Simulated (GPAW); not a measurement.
# TbTe3: parallel, opposed and spinless runs

Does TbTe3 prefer parallel or opposed moments, or none?

Main program and level: GPAW 26.7.0; PBE with U = 6 eV on Tb f; plane waves with GPAW's PAW setups, scalar-relativistic.

This is a report of a sequence of runs, with most program output left out.

## Step 1: The structure

It takes space group Cmcm (No. 63, orthorhombic). The conventional cell has a = 4.337 Å, b = 26.331 Å, c = 4.339 Å, α = 90.00°, β = 90.00°, γ = 90.00°. Nearest to Tb lie 9 Te at 3.21 to 3.33 Å. Te has 4 Te at 3.07 Å and 2 Tb at 3.33 Å nearest. Nearest to Te lie 5 Tb at 3.21 Å. Farther neighbours and most contacts between anions are not listed.

The cell comes from a database of computed structures and need not be the stable phase.

## Step 2: Order 1, typed as ferro ++

The parallel start comes first: it fits the smallest cell, keeps the most symmetry and shows whether parallel moments form. A Hubbard term is added for the open shell, at a value in common use.

The input, order1.py:

```python
import json
import numpy as np
from ase import Atoms
from ase.parallel import paropen, parprint
from gpaw import GPAW

atoms = Atoms(['Tb', 'Tb', 'Te', 'Te', 'Te', 'Te', 'Te', 'Te'],
    cell=[[2.16849227, -13.16554245, 0.0],
         [2.16849227, 13.16554245, 0.0],
         [0.0, 0.0, 4.33865721]],
    scaled_positions=[[0.17121879, 0.82878121, 0.75],
         [0.82878121, 0.17121879, 0.25],
         [0.92464597, 0.07535403, 0.75],
         [0.07535403, 0.92464597, 0.25],
         [0.57533247, 0.42466753, 0.75],
         [0.42466753, 0.57533247, 0.25],
         [0.29318281, 0.7068172, 0.75],
         [0.7068172, 0.29318281, 0.25]],
    pbc=True,
    magmoms=[6.0, 6.0, 0.0, 0.0, 0.0, 0.0, 0.0, 0.0])
atoms.calc = GPAW(mode={'name': 'pw', 'ecut': 700},
    xc='PBE',
    kpts={'size': (6, 6, 6), 'gamma': True},
    occupations={'name': 'fermi-dirac', 'width': 0.1},
    convergence={'density': 1e-05, 'energy': 1e-05},
    maxiter=200,
    setups={'Tb': ':f,6.0'},
    symmetry={'tolerance': 1e-4},
    txt='order1.txt')
e = atoms.get_potential_energy(force_consistent=True)
res = {'free_energy': e, 'energy_sigma0': atoms.get_potential_energy(), 'fermi_energy': atoms.calc.get_fermi_level()}
res['moments'] = atoms.get_magnetic_moments().tolist()
res['total'] = atoms.get_magnetic_moment()
parprint('site moments (muB):', np.round(res['moments'], 3))
parprint(f"total moment: {res['total']:.3f} muB")
parprint(f'free energy: {e:.6f} eV')
atoms.calc.write('order1.gpw')
with paropen('results.json', 'w') as f:
    json.dump(res, f)
```

Run with:

```bash
$ OMP_NUM_THREADS=1 mpirun -n 4 gpaw python order1.py > order1.log
```

Run time: 32 min. Hardware: 4 MPI ranks of Arm Neoverse V2, shared host; peak memory 4.1 GiB; 2.2 h of CPU time.

The program warns that the cell vectors are strongly skewed. A reduced cell would be the safer input.

Spin moment in the augmentation sphere by atom:

```csv
atom,spin moment in the augmentation sphere (μB)
Tb1,5.98
Tb2,5.98
Te3,-0.01
Te4,-0.01
Te5,-0.01
Te6,-0.01
Te7,-0.04
Te8,-0.04
```

This step gave:

- magnetization: 11.98 μB
- final state: ferromagnetic

After 25 cycles the largest moment stands at 5.98 μB.

## Step 3: Run 2 (antiferro +-)

An opposed order shows whether the pairs that it reverses prefer unlike signs.

order2.py is the script of step 2 with these lines changed:

```diff
@@ -19,3 +19,3 @@
     pbc=True,
-    magmoms=[6.0, 6.0, 0.0, 0.0, 0.0, 0.0, 0.0, 0.0])
+    magmoms=[6.0, -6.0, 0.0, 0.0, 0.0, 0.0, 0.0, 0.0])
 atoms.calc = GPAW(mode={'name': 'pw', 'ecut': 700},
@@ -28,3 +28,3 @@
     symmetry={'tolerance': 1e-4},
-    txt='order1.txt')
+    txt='order2.txt')
 e = atoms.get_potential_energy(force_consistent=True)
@@ -36,3 +36,3 @@
 parprint(f'free energy: {e:.6f} eV')
-atoms.calc.write('order1.gpw')
+atoms.calc.write('order2.gpw')
 with paropen('results.json', 'w') as f:
```

Run with:

```bash
$ OMP_NUM_THREADS=1 mpirun -n 4 gpaw python order2.py > order2.log
```

Wall time 28 min (4 MPI ranks); peak memory 4 GiB.

Spin moment in the augmentation sphere by atom:

```csv
atom,spin moment in the augmentation sphere (μB)
Tb1,5.98
Tb2,-5.98
Te3,0.01
Te4,-0.01
Te5,-0.01
Te6,0.01
Te7,0.02
Te8,-0.02
```

This step gave:

```
magnetization : 0 μB
final state   : antiferromagnetic
```

It lies 0.295 meV a seeded atom over the first start, and its largest moment is 5.98 μB against 5.98 μB.

## Step 4: Run 3 (no spin polarisation)

This run holds no moments, which gives a state to set the others against.

nospin.py is the script of step 3 with these lines changed:

```diff
@@ -18,4 +18,3 @@
          [0.7068172, 0.29318281, 0.25]],
-    pbc=True,
-    magmoms=[6.0, -6.0, 0.0, 0.0, 0.0, 0.0, 0.0, 0.0])
+    pbc=True)
 atoms.calc = GPAW(mode={'name': 'pw', 'ecut': 700},
@@ -28,11 +27,7 @@
     symmetry={'tolerance': 1e-4},
-    txt='order2.txt')
+    txt='nospin.txt')
 e = atoms.get_potential_energy(force_consistent=True)
 res = {'free_energy': e, 'energy_sigma0': atoms.get_potential_energy(), 'fermi_energy': atoms.calc.get_fermi_level()}
-res['moments'] = atoms.get_magnetic_moments().tolist()
-res['total'] = atoms.get_magnetic_moment()
-parprint('site moments (muB):', np.round(res['moments'], 3))
-parprint(f"total moment: {res['total']:.3f} muB")
 parprint(f'free energy: {e:.6f} eV')
-atoms.calc.write('order2.gpw')
+atoms.calc.write('nospin.gpw')
 with paropen('results.json', 'w') as f:
```

Run with:

```bash
$ OMP_NUM_THREADS=1 mpirun -n 4 gpaw python nospin.py > nospin.log
```

Run time: 18 min. Hardware: 4 MPI ranks; peak memory 2.7 GiB.

This step gave:

```yaml
final_state: non-magnetic (no spin polarisation)
```

It lies 8725 meV a seeded atom over the first start.

## Step 5: Ranking

These are free energies at a smearing of 0.1 eV, so its entropy term is in the differences. They are divided by the number of seeded atoms, so that cells of unlike size compare.

Orders:

```csv
start,final state,typed order kept,energy over the lowest (meV a seeded atom),largest site moment (μB),net moment (μB a primitive cell),mesh matched,CPU time (s)
ferro ++,ferromagnetic,yes,0,5.98,11.98,yes,7755
antiferro +-,antiferromagnetic,yes,0.295,5.981,0,yes,6660
no spin polarisation,non-magnetic,-,8725,0,0,yes,4349
```

## Step 6: Outcome

```
lowest state found                      : ferromagnetic (typed ferro ++)
largest site moment                     : 5.98 μB
next state                              : antiferromagnetic, 0.295 meV a seeded atom higher
run without spin seeds, over the lowest : 8725 meV a seeded atom
```

The lowest state found is ferromagnetic, reached from the start ferro ++, with moments up to 5.98 μB. The two lowest states lie so close that the mesh, the functional or spin–orbit coupling could swap them. Under a U a spinless open shell is left with part-filled orbitals, which the U penalises, so its energy is no clean measure of what the moments gain. Only 3 starts are shown; other collinear patterns, canted and longer-period orders are not. Open f shells have many stationary orbital fillings, so the state need not be the lowest, and spin-only moments miss the orbital part.

[Logs and program files are shortened in this print: banners, set-up blocks, solver, clock and traceback lines can be left out without a mark of their own.]

[Logs are printed without paths, hosts, clocks, repeated set-up lines and the standing remarks that a program may print on its own settings, such as how far it seeks lower states.]

[Hosts, paths, dates, database ids (printed as entryN), source tags and the programs' standing remarks are cut or masked in the printed files.]

[Where a cell is said to come from a database of computed structures, the database is the Materials Project.]
